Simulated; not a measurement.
# Cost against accuracy in the optics of InPd

How far do the settings move the optical read-outs of InPd?

Method: DFT, PBE, plane-wave PAW, default files, scalar-relativistic, independent-particle optical response without local fields.

## Step 1: Set-up

Symmetry: Pm-3m, No. 221, cubic system. Conventional cell: a = 3.272 Å, b = 3.272 Å, c = 3.272 Å, α = 90.00°, β = 90.00°, γ = 90.00°. Nearest to In lie 8 Pd at 2.83 Å. Nearest to Pd lie 8 In at 2.83 Å. Farther neighbours are not listed.

## Step 2: Spectrum

The spectrum is a sum over vertical transitions between filled and empty bands at the fixed density, so many empty bands are needed.

File input.yaml:

```yaml
crystal:
  lattice:
    - [3.27188478, 0.0, 0.0]
    - [0.0, 3.27188478, 0.0]
    - [0.0, 0.0, 3.27188478]
  atoms:
    - { symbol: In, position: [0.0, 0.0, 0.0] }
    - { symbol: Pd, position: [0.5, 0.5, 0.5] }
kpoints:
  mp_grid: { grid: [9, 9, 9] }
scf:
  occupations: { method: fermi_dirac, width: 0.05 }
hamiltonian:
  xc: pbe
  pseudopotentials: { kind: paw }
output:
  optics:
    e_range: [0, 20]
    de: 0.05
    sigma: 0.1
    drude_damping: 0.03
    nscf_kmesh: { grid: [10, 10, 10] }
    bands: { spectra_wanted_up_to: 20 }
```

Started as:

```bash
> dft run input.yaml --threads 4 --pin off --max-ram 8192MiB --backend cpu --events-out ev --progress --plain --runs-dir out
```

Numbers of over 12 decimals in the logs are rounded to 6 here.

Output:

```text
[...]
Crystal: 2 atoms, lattice volume = 35.026 Å³
Basis set: ecut = 420 eV, 691 PW (Γ)
Bands: 20, of which v1, the nominal top of the filled ones, is band 16 counted from 1 (15 counted from 0)
[...]
Space group: Pm-3m (ITA 221), of the structure as read, at distance tolerance 3.3e-5 Å
k-points: 35 of 729
[...]
preconditioner: auto → none  [insulator: Δε(μ)=0.165 eV  Ē_g=14.537 eV  σ=0.050 eV  W_gap=0.68  n_scr=6 (ndim 8)  ℏωp=30.1 eV  f_vac=0.000  D(μ)=0.69/eV (n_scr^D=0)  ε∞_Penn≈5.3]
[...]
SCF 1 converged in 7 iterations: F = -12571.651075 eV  dr2 = 9.67e-12
[...]
SCF converged after 7 iterations
Free energy (F): -12571.651075 eV
[...]
Fermi energy:    16.820489 eV
[...]
(head of the table of spectra)
# intraband_term = drude
# n_periodic_directions = 3
# eps1_interband_at_0(xx yy zz xy xz yz) = 48.437163 48.437163 48.437163 0.000000 -0.000000 0.000000
# eps1_interband_at_0_completed(xx yy zz) = 48.589858 48.589858 48.589858
# k_sum = mesh_cells
# eps2_relative_error = 0.0055
# drude_weight_relative_error = 0.0040
# eps1_interband_at_0_relative_error = 0.0071
# f_sum_interband_n_eff(xx yy zz) = 18.370399 18.370399 18.370399
# f_sum_interband_n_eff_momentum_only(xx yy zz) = 10.217367 10.217367 10.217367
# fermi_ev = 16.803919
# fermi_mp_grid = 10 10 10
# fermi_mp_shift = 0 0 0
# occupation_method = fermi_dirac
# smearing_width_ev = 5e-2
# drude_damping_ev = 3e-2
# drude_plasma_energy_squared_ev2(xx yy zz xy xz yz) = 58.995059 58.995059 58.995059 -0.000000 0.000000 0.000000
# drude_plasma_energy_ev(xx yy zz) = 7.680824 7.680824 7.680824
# f_sum_intraband_n_eff(xx yy zz) = 1.498632 1.498632 1.498632
# f_sum_n_eff(xx yy zz) = 19.869031 19.869031 19.869031 of n_electrons = 31.000000
```

It took 9.2 s on 4 threads of Arm Neoverse V1, shared host; peak memory 0.82 GiB; 33 s of CPU time.

This step gave:

| Property | Result |
| --- | --- |
| main peak of the optical conductivity above 1 eV, first axis | 5.798 eV |
| Drude plasma energy, first axis | 7.681 eV |
| bands summed | 38 |
| spectra valid up to | 31.76 eV |
| program's estimate of the k-sum error in Im epsilon | 0.55 % |
| electrons in the f-sum | 19.87 |

The Im ε, any direction has structure finer than the step of the table below, so its rows give means over 1 eV, whole bins alone (the curve runs from 0.3 to 20 eV). Peaks (eV: height): 2.1: 10.2, 5.0: 9.77.

Im ε, any direction against photon energy; means over each step:

photon energy (eV), Im ε, any direction and a bar from the least value:
```
        1        6.9 #######################
        2        7.9 ###########################
        3        8.6 ##############################
        4        7.4 ##########################
        5        8.4 #############################
        6        7.8 ###########################
        7        4.9 ################
        8        3.1 #########
        9        2.3 ######
       10        1.9 ####
       11        1.5 ##
       12        1.5 ##
       13        1.5 ##
       14        1.8 ####
       15        1.3 ##
       16        1.1 #
       17        1.0 
       18        0.9 
       19        0.9
```

## Step 3: Functional LDA

Another local or semilocal functional on the same cell shows how much of the result is the choice of functional.

This step: DFT, LDA, plane-wave PAW, default files, scalar-relativistic, independent-particle optical response without local fields.

input.yaml, as its differences from that of step 2:

```diff
@@ -13,3 +13,3 @@
 hamiltonian:
-  xc: pbe
+  xc: lda
   pseudopotentials: { kind: paw }
```

Output:

```text
[...]
Crystal: 2 atoms, lattice volume = 35.026 Å³
Basis set: ecut = 420 eV, 691 PW (Γ)
Bands: 20, of which v1, the nominal top of the filled ones, is band 16 counted from 1 (15 counted from 0)
[...]
k-points: 35 of 729
[...]
SCF 1 converged in 8 iterations: F = -12302.783782 eV  dr2 = 6.35e-14
[...]
SCF converged after 8 iterations
Free energy (F): -12302.783782 eV
[...]
Fermi energy:    16.389602 eV
[...]
(head of the table of spectra)
# intraband_term = drude
# n_periodic_directions = 3
[...]
# eps1_interband_at_0_completed(xx yy zz) = 48.345876 48.345876 48.345876
# k_sum = mesh_cells
# eps2_relative_error = 0.0061
# drude_weight_relative_error = 0.0051
# eps1_interband_at_0_relative_error = 0.0045
# f_sum_interband_n_eff(xx yy zz) = 18.527688 18.527688 18.527688
# f_sum_interband_n_eff_momentum_only(xx yy zz) = 10.314441 10.314441 10.314441
# fermi_ev = 16.379632
# fermi_mp_grid = 10 10 10
# fermi_mp_shift = 0 0 0
# occupation_method = fermi_dirac
# smearing_width_ev = 5e-2
# drude_damping_ev = 3e-2
[...]
# drude_plasma_energy_ev(xx yy zz) = 7.606425 7.606425 7.606425
# f_sum_intraband_n_eff(xx yy zz) = 1.469740 1.469740 1.469740
# f_sum_n_eff(xx yy zz) = 19.997428 19.997428 19.997428 of n_electrons = 31.000000
```

Run time: 8.9 s. Hardware: 4 threads; peak memory 0.82 GiB; 32 s of CPU time.

Read-outs, printed or worked out from the files:

```
main peak of the optical conductivity above 1 eV, first axis : 5.656 eV
Drude plasma energy, first axis                              : 7.606 eV
spectra valid up to                                          : 31.54 eV
program's estimate of the k-sum error in Im epsilon          : 0.61 %
electrons in the f-sum                                       : 20.00
```

The Im ε has structure finer than the step of the table below, so its rows give means over 1 eV, whole bins alone (the curve runs from 0.3 to 20 eV). Peaks (eV: height): base run 2.1: 10.2, 5.0: 9.77; functional LDA 1.1: 8.34, 2.1: 10.6, 4.8: 9.93, 5.6: 9.43.

The runs together. Im ε against photon energy; means over each step:

```
photon energy (eV)  base run  functional LDA
                 1      6.90            8.66
                 2      7.91            8.65
                 3      8.58            8.66
                 4      7.44            7.67
                 5      8.43            8.81
                 6      7.81            7.76
                 7      4.93            4.76
                 8      3.15            3.09
                 9      2.31            2.27
                10      1.88            1.85
                11      1.50            1.49
                12      1.50            1.47
                13      1.48            1.43
                14      1.82            1.86
                15      1.33            1.37
                16      1.12            1.12
                17     0.963           0.952
                18     0.871           0.870
                19     0.900           0.917
```

The conductivity's main peak above 1 eV goes from 5.80 to 5.66 eV and the Drude plasma energy along the first axis goes from 7.68 to 7.61 eV, at about the same cost.

## Step 4: Functional r2SCAN

r2SCAN is a meta-GGA; through the kinetic-energy density it tends to open gaps somewhat over a GGA.

This step: DFT, r2SCAN, plane-wave PAW, default files, scalar-relativistic, independent-particle optical response without local fields.

input.yaml, as its differences from that of step 3:

```diff
@@ -13,3 +13,3 @@
 hamiltonian:
-  xc: lda
+  xc: r2scan
   pseudopotentials: { kind: paw }
```

Output:

```text
[...]
Crystal: 2 atoms, lattice volume = 35.026 Å³
Basis set: ecut = 500 eV, 895 PW (Γ), exchange–correlation on 96×96×96 points (64 copies of the dense FFT grid, shifted against one another)
Bands: 20, of which v1, the nominal top of the filled ones, is band 16 counted from 1 (15 counted from 0)
[...]
k-points: 35 of 729
[...]
SCF 1 converged in 9 iterations: F = -12598.692263 eV  dr2 = 6.57e-13
[...]
SCF converged after 9 iterations
Free energy (F): -12598.692263 eV
[...]
Fermi energy:    16.732399 eV
[...]
(head of the table of spectra)
# intraband_term = drude
# n_periodic_directions = 3
[...]
# eps1_interband_at_0_completed(xx yy zz) = 49.401634 49.401634 49.401634
# k_sum = mesh_cells
# eps2_relative_error = 0.0054
# drude_weight_relative_error = 0.0043
# eps1_interband_at_0_relative_error = 0.0113
# f_sum_interband_n_eff(xx yy zz) = 19.638942 19.638942 19.638942
# f_sum_interband_n_eff_momentum_only(xx yy zz) = 10.014572 10.014572 10.014572
# fermi_ev = 16.718832
# fermi_mp_grid = 10 10 10
# fermi_mp_shift = 0 0 0
# occupation_method = fermi_dirac
# smearing_width_ev = 5e-2
# drude_damping_ev = 3e-2
[...]
# drude_plasma_energy_ev(xx yy zz) = 7.976006 7.976006 7.976006
# f_sum_intraband_n_eff(xx yy zz) = 1.616034 1.616034 1.616034
# f_sum_n_eff(xx yy zz) = 21.254975 21.254975 21.254975 of n_electrons = 31.000000
```

Wall time 13 s (4 threads); peak memory 0.91 GiB; 49 s of CPU time.

This step gave:

- main peak of the optical conductivity above 1 eV, first axis: 6.296 eV
- Drude plasma energy, first axis: 7.976 eV
- bands summed: 39
- spectra valid up to: 33.57 eV
- program's estimate of the k-sum error in Im epsilon: 0.54 %
- electrons in the f-sum: 21.25

The Im ε has structure finer than the step of the table below, so its rows give means over 0.5 eV, whole bins alone (the curve runs from 0.3 to 20 eV). Peaks (eV: height): base run 2.15: 10.2, 4.95: 9.77; functional r2SCAN 2.35: 9.62, 4.50: 8.21, 5.45: 8.62.

The runs together. Table of Im ε by photon energy; means over each step:

| photon energy (eV) | base run | functional r2SCAN |
| --- | --- | --- |
| 1.0 | 5.15 | 3.39 |
| 1.5 | 4.61 | 2.96 |
| 2.0 | 8.64 | 5.95 |
| 2.5 | 9.68 | 9.31 |
| 3.0 | 8.74 | 8.72 |
| 3.5 | 7.02 | 7.25 |
| 4.0 | 7.23 | 6.22 |
| 4.5 | 8.25 | 7.66 |
| 5.0 | 8.65 | 6.96 |
| 5.5 | 8.66 | 7.76 |
| 6.0 | 7.91 | 7.87 |
| 6.5 | 6.38 | 7.02 |
| 7.0 | 4.80 | 5.78 |
| 7.5 | 3.73 | 4.34 |
| 8.0 | 3.12 | 3.45 |
| 8.5 | 2.70 | 2.93 |
| 9.0 | 2.28 | 2.55 |
| 9.5 | 2.07 | 2.16 |
| 10.0 | 1.88 | 1.99 |
| 10.5 | 1.63 | 1.80 |
| 11.0 | 1.48 | 1.57 |
| 11.5 | 1.53 | 1.41 |
| 12.0 | 1.52 | 1.43 |
| 12.5 | 1.35 | 1.40 |
| 13.0 | 1.54 | 1.41 |
| 13.5 | 1.68 | 1.52 |
| 14.0 | 1.92 | 1.43 |
| 14.5 | 1.50 | 1.80 |
| 15.0 | 1.34 | 1.57 |
| 15.5 | 1.26 | 1.32 |
| 16.0 | 1.09 | 1.18 |
| 16.5 | 0.993 | 1.16 |
| 17.0 | 0.960 | 0.973 |
| 17.5 | 0.915 | 0.945 |
| 18.0 | 0.846 | 0.925 |
| 18.5 | 0.892 | 0.845 |
| 19.0 | 0.892 | 0.848 |
| 19.5 | 0.970 | 0.832 |

The conductivity's main peak above 1 eV goes from 5.80 to 6.30 eV and the Drude plasma energy along the first axis goes from 7.68 to 7.98 eV, at 1.4 times the base run's time.

## Step 5: Spin-orbit coupling

Does spin-orbit coupling matter here? It needs spinor wave functions, so it costs several times more.

This step: DFT, PBE, plane-wave PAW, default files, with spin-orbit coupling, independent-particle optical response without local fields.

input.yaml, as its differences from that of step 4:

```diff
@@ -13,4 +13,7 @@
 hamiltonian:
-  xc: r2scan
-  pseudopotentials: { kind: paw }
+  xc: pbe
+  pseudopotentials: { kind: paw_fr }
+magnetization:
+  noncollinear: true
+  spin_orbit: true
 output:
```

Output:

```text
[...]
Crystal: 2 atoms, lattice volume = 35.026 Å³
Basis set: ecut = 420 eV, 691 PW (Γ)
Bands: 40, of which v1, the nominal top of the filled ones, is band 31 counted from 1 (30 counted from 0)
[...]
k-points: 35 of 729
[...]
SCF 1 converged in 11 iterations: F = -12575.631005 eV  dr2 = 7.33e-13
[...]
SCF converged after 11 iterations
Magnetization: |M| = 0.0000 μB,  M = (+0.0000, +0.0000, +0.0000) μB
[...]
Free energy (F): -12575.631005 eV
[...]
Fermi energy:    16.822887 eV
[...]
(head of the table of spectra)
# intraband_term = drude
# n_periodic_directions = 3
[...]
# eps1_interband_at_0_completed(xx yy zz) = 51.365779 51.365779 51.365779
# k_sum = mesh_cells
# eps2_relative_error = 0.0047
# drude_weight_relative_error = 0.0038
# eps1_interband_at_0_relative_error = 0.0071
# f_sum_interband_n_eff(xx yy zz) = 18.074428 18.074428 18.074428
# f_sum_interband_n_eff_momentum_only(xx yy zz) = 10.092623 10.092623 10.092623
# fermi_ev = 16.807339
# fermi_mp_grid = 10 10 10
# fermi_mp_shift = 0 0 0
# occupation_method = fermi_dirac
# smearing_width_ev = 5e-2
# drude_damping_ev = 3e-2
[...]
# drude_plasma_energy_ev(xx yy zz) = 7.654127 7.654127 7.654127
# f_sum_intraband_n_eff(xx yy zz) = 1.488232 1.488232 1.488232
# f_sum_n_eff(xx yy zz) = 19.562660 19.562660 19.562660 of n_electrons = 31.000000
```

Wall time 66 s (4 threads); peak memory 1.3 GiB; 4.2 min of CPU time.

This step gave:

```
main peak of the optical conductivity above 1 eV, first axis : 5.809 eV
Drude plasma energy, first axis                              : 7.654 eV
bands summed                                                 : 75
spectra valid up to                                          : 31.75 eV
program's estimate of the k-sum error in Im epsilon          : 0.47 %
electrons in the f-sum                                       : 19.56
```

The Im ε has structure finer than the step of the table below, so its rows give means over 1 eV, whole bins alone (the curve runs from 0.3 to 20 eV). Peaks (eV: height): base run 2.1: 10.2, 5.0: 9.77; spin-orbit coupling 2.1: 10.3, 5.0: 9.72.

The runs together. Table of Im ε by photon energy; means over each step:

| photon energy (eV) | base run | spin-orbit coupling |
| --- | --- | --- |
| 1 | 6.90 | 6.74 |
| 2 | 7.91 | 7.92 |
| 3 | 8.58 | 8.70 |
| 4 | 7.44 | 7.52 |
| 5 | 8.43 | 8.49 |
| 6 | 7.81 | 7.83 |
| 7 | 4.93 | 4.91 |
| 8 | 3.15 | 3.13 |
| 9 | 2.31 | 2.31 |
| 10 | 1.88 | 1.87 |
| 11 | 1.50 | 1.51 |
| 12 | 1.50 | 1.50 |
| 13 | 1.48 | 1.48 |
| 14 | 1.82 | 1.80 |
| 15 | 1.33 | 1.34 |
| 16 | 1.12 | 1.12 |
| 17 | 0.963 | 0.955 |
| 18 | 0.871 | 0.879 |
| 19 | 0.900 | 0.907 |

The conductivity's main peak above 1 eV hardly moves (5.798 to 5.809 eV) and the Drude plasma energy along the first axis goes from 7.68 to 7.65 eV, at 7.2 times the base run's time.

## Step 6: Runs side by side

Times are for 4 threads of Arm Neoverse V1, shared host. The runs compared:

| no. | run | Drude plasma energy, first axis (eV) | main peak of the optical conductivity above 1 eV, first axis (eV) | time | memory (GiB) |
| --- | --- | --- | --- | --- | --- |
| 1 | spectrum | 7.681 | 5.798 | 9.2 s | 0.82 |
| 2 | functional LDA | 7.606 | 5.656 | 8.9 s | 0.82 |
| 3 | functional r2SCAN | 7.976 | 6.296 | 13 s | 0.91 |
| 4 | spin-orbit coupling | 7.654 | 5.809 | 66 s | 1.3 |

## Step 7: Summary of results

* main peak of the optical conductivity above 1 eV, first axis: 5.80 eV
* Drude plasma energy, first axis: 7.68 eV

What this shows: The Drude plasma energy along the first axis moves most in “functional r2SCAN” (+4 %). It changes by under 1 % in “functional LDA” and “spin-orbit coupling”. Along x the bare Drude plasma energy is 7.7 eV; Re ε first rises through zero at 3.48 eV, far lower, because interband transitions screen the carriers. Im ε is 7.0 there, so the loss peak at that energy is weak. Across the runs of step 6 the Drude plasma energy, first axis runs from 7.61 eV (functional LDA) to 7.98 eV (functional r2SCAN), while the wall time spans a factor of 7.4. In the base run ε includes the program's bounded estimate of what the bands above those summed add. The carriers' damping of 0.03 eV is typed, not computed; at 0.8 eV the carriers give 57 % of Im ε along the first axis; the rest comes from the sum over bands, which at low energy also holds close bands and the noise of the mesh. Spin-orbit coupling is left out of the base run although heavy atoms are present. The Fermi-Dirac width of 0.05 eV acts as an electron temperature of 580 K in the carriers' term.

[Logs are printed without paths, hosts, clocks, repeated set-up lines and the standing remarks that a program may print on its own settings, such as how far it seeks lower states.]

[Hosts, paths, dates, database ids (printed as entryN), source tags and the programs' standing remarks are cut or masked in the printed files.]
